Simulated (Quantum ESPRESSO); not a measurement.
# Calculated records

**C (Diamond): zone-centre phonons**

The structure is cubic, space group Fd-3m (No. 227). Conventional cell: a = 3.538 Å, b = 3.538 Å, c = 3.538 Å, α = 90.00°, β = 90.00°, γ = 90.00°. C has 4 C at 1.53 Å nearest.

```
C
1.0
     0.00000    1.76876    1.76876
     1.76876    0.00000    1.76876
     1.76876    1.76876    0.00000
C
2
Direct
  0.00000 0.00000 0.00000
  0.25000 0.25000 0.25000
```

```yaml
method: DFT LDA, scalar-relativistic, plane waves, PseudoDojo norm-conserving pseudopotentials
program: Quantum ESPRESSO 7.5
settings_of_one_run: cutoff 82 Ry, 10×10×10 k-mesh, fixed occupations, response threshold 1.00e-18, field response on, q point (0, 0, 0)
notes: These are harmonic frequencies at zero temperature: anharmonic shifts and linewidths and thermal expansion are left out.
space_group_after_relaxation: Fd-3m
volume_per_atom: 5.53 Å³
gap_on_the_k_mesh: 4.24 eV
highest_optical_zone_centre_mode_no_lo_to_term: 1322 cm⁻¹
mean_high_frequency_dielectric_constant: 5.71
imaginary_optical_modes_at_the_zone_centre_no_q_mesh_in_this_session: none
```

At the LDA level the optical modes of C (Diamond) at the zone centre lie at 1322 cm⁻¹. Left out of this account: PBE with PseudoDojo NC, since it is gradient-corrected and no frozen-mode check or second program bears its response out; PBEsol with PseudoDojo NC, since it is gradient-corrected and no frozen-mode check or second program bears its response out. What is said of the levels holds for those shown.

Wall times in the study that this comes from, which may hold more runs than are used here (LDA, C, 2 atoms), on shared hosts:

| program | run | k-mesh | cutoff | hardware | wall time |
| --- | --- | --- | --- | --- | --- |
| Quantum ESPRESSO's pw.x | SCF | 8×8×8 | 82 Ry | 4 MPI ranks of Intel Xeon at 2.50GHz (Skylake/Cascade Lake) | 4.4 s |
| Quantum ESPRESSO's pw.x | cell relaxation | 10×10×10 | 98 Ry | 4 MPI ranks of Intel Xeon at 2.50GHz (Skylake/Cascade Lake) | 20 s |
| Quantum ESPRESSO's pw.x | SCF | 10×10×10 | 82 Ry | 4 MPI ranks of Intel Xeon at 2.50GHz (Skylake/Cascade Lake) | 4.2 s |
| Quantum ESPRESSO's ph.x | phonons by linear response | 10×10×10 | 82 Ry | 4 MPI ranks of Intel Xeon at 2.50GHz (Skylake/Cascade Lake) | 37 s |
| Quantum ESPRESSO's dynmat.x | zone-centre modes, IR and Raman | 10×10×10 | 82 Ry | 1 thread of Intel Xeon at 2.50GHz (Skylake/Cascade Lake) | 0.82 s |

Each time is that of one step. Some steps read the files of earlier runs, which need not all be listed here.

[Host names and launcher messages were left out of these logs when they were recorded.]

[Logs are printed without paths, hosts, clocks, repeated set-up lines and the standing remarks that a program may print on its own settings, such as how far it seeks lower states.]

[Hosts, paths, dates, database ids (printed as entryN), source tags and the programs' standing remarks are cut or masked in the printed files.]
